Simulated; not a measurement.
# The false plateau in GW convergence: GaCuSe2 (I-42d)

Aim: vary empty bands and screening cutoff apart and together in G0W0 on GaCuSe2 (I-42d).

Calculated with an electronic-structure code; G0W0 on PBE, plane waves, PAW; PAW set soft_1.

Report form: the programs' logs are mostly left out.

In doubt: one-shot GW on d or f shells is unsure, so the values of those runs are not to be relied on.

### 1. The structure

The structure is tetragonal, space group I-42d (No. 122). Conventional cell: a = 5.619 Å, b = 5.619 Å, c = 11.026 Å, α = 90.00°, β = 90.00°, γ = 90.00°. Nearest to Ga lie 4 Se at 2.42 Å. Cu has 4 Se at 2.42 Å nearest. Se has 2 Ga at 2.42 Å and 2 Cu at 2.42 Å nearest. Farther neighbours and most contacts between anions are not listed.

The cell and positions come from the Crystallography Open Database and are kept as given unless a step says otherwise.

### 2. 139 empty bands, screening to 50 eV

G0W0 replaces the xc potential by the self-energy, built once from these orbitals. Only a window of levels is corrected, while the sums run over the empty bands that the input names. This step takes PAW set soft_1 files.

Input file input.yaml:

```yaml
crystal:
  lattice:
    - [-2.80955, 2.80955, 5.513]
    - [2.80955, -2.80955, 5.513]
    - [2.80955, 2.80955, -5.513]
  atoms:
    - { symbol: Ga, position: [0.5, 0.5, 0.0] }
    - { symbol: Ga, position: [0.25, 0.75, 0.5] }
    - { symbol: Cu, position: [0.0, 0.0, 0.0] }
    - { symbol: Cu, position: [0.75, 0.25, 0.5] }
    - { symbol: Se, position: [0.375, 0.37562, 0.50062] }
    - { symbol: Se, position: [0.62438, 0.125, 0.99938] }
    - { symbol: Se, position: [0.875, 0.87438, 0.49938] }
    - { symbol: Se, position: [0.12562, 0.625, 0.00062] }
kpoints:
  mp_grid: { grid: [4, 4, 4] }
hamiltonian:
  xc: pbe
  pseudopotentials: { kind: paw, paw: { folder: soft_1 } }
scf:
  occupations: { method: fixed }
gw:
  n_empty_bands: 139
  ecut_chi: 50
  qp_bands: [v2, c2]
  qp_kpoints: band_edges
  screening: { model: contour_deformation }
```

On the command line:

```
> dft run input.yaml --threads 2 --pin off --max-ram 73728MiB --backend cuda --events-out ev --progress --plain --runs-dir out --devices 1 --max-vram 13GiB
```

Wall time 30 s (1 × NVIDIA H100 80GB HBM3 (shared by 6 runs) with 2 threads of AMD EPYC 7R13 (Zen 3), shared host); peak memory 1.4 GiB; 35 s of CPU time.

This step gave:

| Item | Value |
| --- | --- |
| bands summed | 203 |
| RPA ε∞ on this mesh (eigenvalues) | 46.07, 46.07, 137.4 |
| plane waves in the screening matrix | 131 |
| q-points in the mesh | 64 |
| G0W0 gap on the mesh | 1.105 eV |
| k of the valence top | 0, 0, 0 |
| k of the conduction bottom | 0, 0, 0 |
| starting gap on the mesh | 0.2316 eV |
| Z at the valence top | 0.6725 |
| Z at the conduction bottom | 0.7295 |
| least direct G0W0 gap on the computed points | 1.105 eV |

The gap on the mesh goes from 0.23 eV to 1.11 eV, a correction of +0.87 eV. The program marks an edge row as in doubt. Between the two edge states, bare exchange in place of the xc potential would open the gap by 8.64 eV, and correlation takes back 7.77 eV.

### 3. 726 empty bands, screening to 50 eV

Edit input.yaml of step 2 so:

```diff
@@ -22,3 +22,3 @@
 gw:
-  n_empty_bands: 139
+  n_empty_bands: 726
   ecut_chi: 50
```

The job ended after 2 min (1 × NVIDIA H100 80GB HBM3 (shared by 6 runs) with 2 threads; peak memory 2.3 GiB; 2.5 min of CPU time).

This step gave:

```yaml
bands_summed: 790
rpa_eps_infinity_on_this_mesh_eigenvalues: 46.14, 46.14, 137.5
plane_waves_in_the_screening_matrix: 131
g0w0_gap_on_the_mesh: 1.038 eV
k_of_the_valence_top: 0, 0, 0
k_of_the_conduction_bottom: 0, 0, 0
starting_gap_on_the_mesh: 0.2316 eV
least_direct_g0w0_gap_on_the_computed_points: 1.038 eV
```

Against the run with 4×4×4 mesh, 139 empty bands, screening to 50 eV, PAW set soft_1 files, the gap moves by −0.07 eV.

### 4. 395 empty bands, screening to 100 eV

Bands and screening cutoff are moved together, since each hides the error of the other.

Edit input.yaml of step 3 so:

```diff
@@ -22,4 +22,4 @@
 gw:
-  n_empty_bands: 726
-  ecut_chi: 50
+  n_empty_bands: 395
+  ecut_chi: 100
   qp_bands: [v2, c2]
```

The job ended after 47 s (1 × NVIDIA H100 80GB HBM3 (shared by 6 runs) with 2 threads; peak memory 2 GiB).

The G0W0 gap on the mesh is 0.795 eV.

### 5. 2053 empty bands, screening to 100 eV

Edit input.yaml of step 4 so:

```diff
@@ -22,3 +22,3 @@
 gw:
-  n_empty_bands: 395
+  n_empty_bands: 2053
   ecut_chi: 100
```

Elapsed: 9.9 min, on 1 × NVIDIA H100 80GB HBM3 (shared by 6 runs) with 2 threads; peak memory 5.8 GiB; 16 min of CPU time.

The G0W0 gap on the mesh is 0.727 eV.

### 6. 139 empty bands, screening to 150 eV

Edit input.yaml of step 5 so:

```diff
@@ -22,4 +22,4 @@
 gw:
-  n_empty_bands: 2053
-  ecut_chi: 100
+  n_empty_bands: 139
+  ecut_chi: 150
   qp_bands: [v2, c2]
```

Wall time 47 s (1 × NVIDIA H100 80GB HBM3 (shared by 6 runs) with 2 threads); peak memory 2.6 GiB.

The G0W0 gap on the mesh is 0.748 eV.

### 7. 726 empty bands, screening to 150 eV

Edit input.yaml of step 6 so:

```diff
@@ -22,3 +22,3 @@
 gw:
-  n_empty_bands: 139
+  n_empty_bands: 726
   ecut_chi: 150
```

Run time: 2 min. Hardware: 1 × NVIDIA H100 80GB HBM3 (shared by 6 runs) with 2 threads; peak memory 3.3 GiB.

The G0W0 gap on the mesh is 0.694 eV.

### 8. 1289 empty bands, screening to 220 eV

Edit input.yaml of step 7 so:

```diff
@@ -22,4 +22,4 @@
 gw:
-  n_empty_bands: 726
-  ecut_chi: 150
+  n_empty_bands: 1289
+  ecut_chi: 220
   qp_bands: [v2, c2]
```

It took 4.7 min on 1 × NVIDIA H100 80GB HBM3 (shared by 6 runs) with 2 threads; peak memory 6.8 GiB; 6.7 min of CPU time.

The G0W0 gap on the mesh is 0.631 eV.

### 9. 395 empty bands, screening to 300 eV

Edit input.yaml of step 8 so:

```diff
@@ -22,4 +22,4 @@
 gw:
-  n_empty_bands: 1289
-  ecut_chi: 220
+  n_empty_bands: 395
+  ecut_chi: 300
   qp_bands: [v2, c2]
```

Run time: 2.4 min. Hardware: 1 × NVIDIA H100 80GB HBM3 (shared by 6 runs) with 2 threads; peak memory 12 GiB.

The G0W0 gap on the mesh is 0.674 eV.

### 10. The grid

Start PBE, 4×4×4 mesh. Times are wall times on 1 × NVIDIA H100 80GB HBM3 (shared by 6 runs) with 2 threads of AMD EPYC 7R13 (Zen 3), shared host, good to a factor of about two.

```csv
cutoff (eV),plane waves at q = 0,bands summed,gap (eV),Σc valence (eV),Σc conduction (eV),time
50,131,203,1.105,4.59,-3.18,30 s
50,131,790,1.038,4.47,-3.36,2 min
100,405,459,0.795,4.65,-3.43,47 s
100,405,2117,0.727,4.56,-3.58,9.9 min
150,727,203,0.748,4.95,-3.17,47 s
150,727,790,0.694,4.60,-3.57,2 min
220,1313,1353,0.631,4.56,-3.68,4.7 min
300,2055,459,0.674,4.75,-3.45,2.4 min
```

### 11. What came out

| Quantity | Value |
| --- | --- |
| 203 bands, 50 eV | 1.105 eV |
| 790 bands, 50 eV | 1.038 eV |
| 459 bands, 100 eV | 0.795 eV |
| 2117 bands, 100 eV | 0.727 eV |
| 203 bands, 150 eV | 0.748 eV |
| 790 bands, 150 eV | 0.694 eV |
| 1353 bands, 220 eV | 0.631 eV |
| 459 bands, 300 eV | 0.674 eV |
| estimated limit along the diagonal | 0.54 eV |
| mesh and start | 4×4×4, PBE |

In words: At 50 eV, going from 203 to 790 bands moves the gap by −0.07 eV. At 100 eV, going from 459 to 2117 bands moves the gap by −0.07 eV. At 150 eV, going from 203 to 790 bands moves the gap by −0.05 eV. At 203 bands, raising the cutoff from 50 to 150 eV moves it by −0.36 eV. At 790 bands, raising the cutoff from 50 to 150 eV moves it by −0.34 eV. At 459 bands, raising the cutoff from 100 to 300 eV moves it by −0.12 eV. Along the diagonal, where both rise together, the two highest rungs point to 0.54 eV. Gaps are over the mesh's points; an edge off the mesh would be missed. A low cutoff hides what high bands add, so a band series at one cutoff can look settled before the gap is. The 4×4×4 mesh is coarse for this cell (its supercell is 27 Å along the shortest edge). The RPA ε∞ on it, from the PBE start, is 45.63 and 135.98; such meshes misread the long-range screening, most where the gap is narrow. The RPA ε∞ on this mesh reaches over 25; with a narrow direct gap a coarse mesh can overstate it, and the correction is then too small. A d shell, filled or nearly so, lies near the gap. One-shot GW converges very slowly in bands there, not always from below, and on a semilocal start the gap tends to come out low; starts rich in exact exchange can overshoot instead. The many-body steps are scalar-relativistic: spin-orbit coupling is not in them.

[Paths, hosts, dates, memory and timing lines, banners, echoed tables and standing remarks are left out of the program output.]

[Logs are printed without paths, hosts, clocks, repeated set-up lines and the standing remarks that a program may print on its own settings, such as how far it seeks lower states.]

[Runs of the session that timed out or met a known fault of the program may be left out.]

[Cells called generated may have been cut or substituted from an entry of the Crystallography Open Database or the Materials Project.]

[Hosts, paths, dates, database ids (printed as entryN), source tags and the programs' standing remarks are cut or masked in the printed files.]
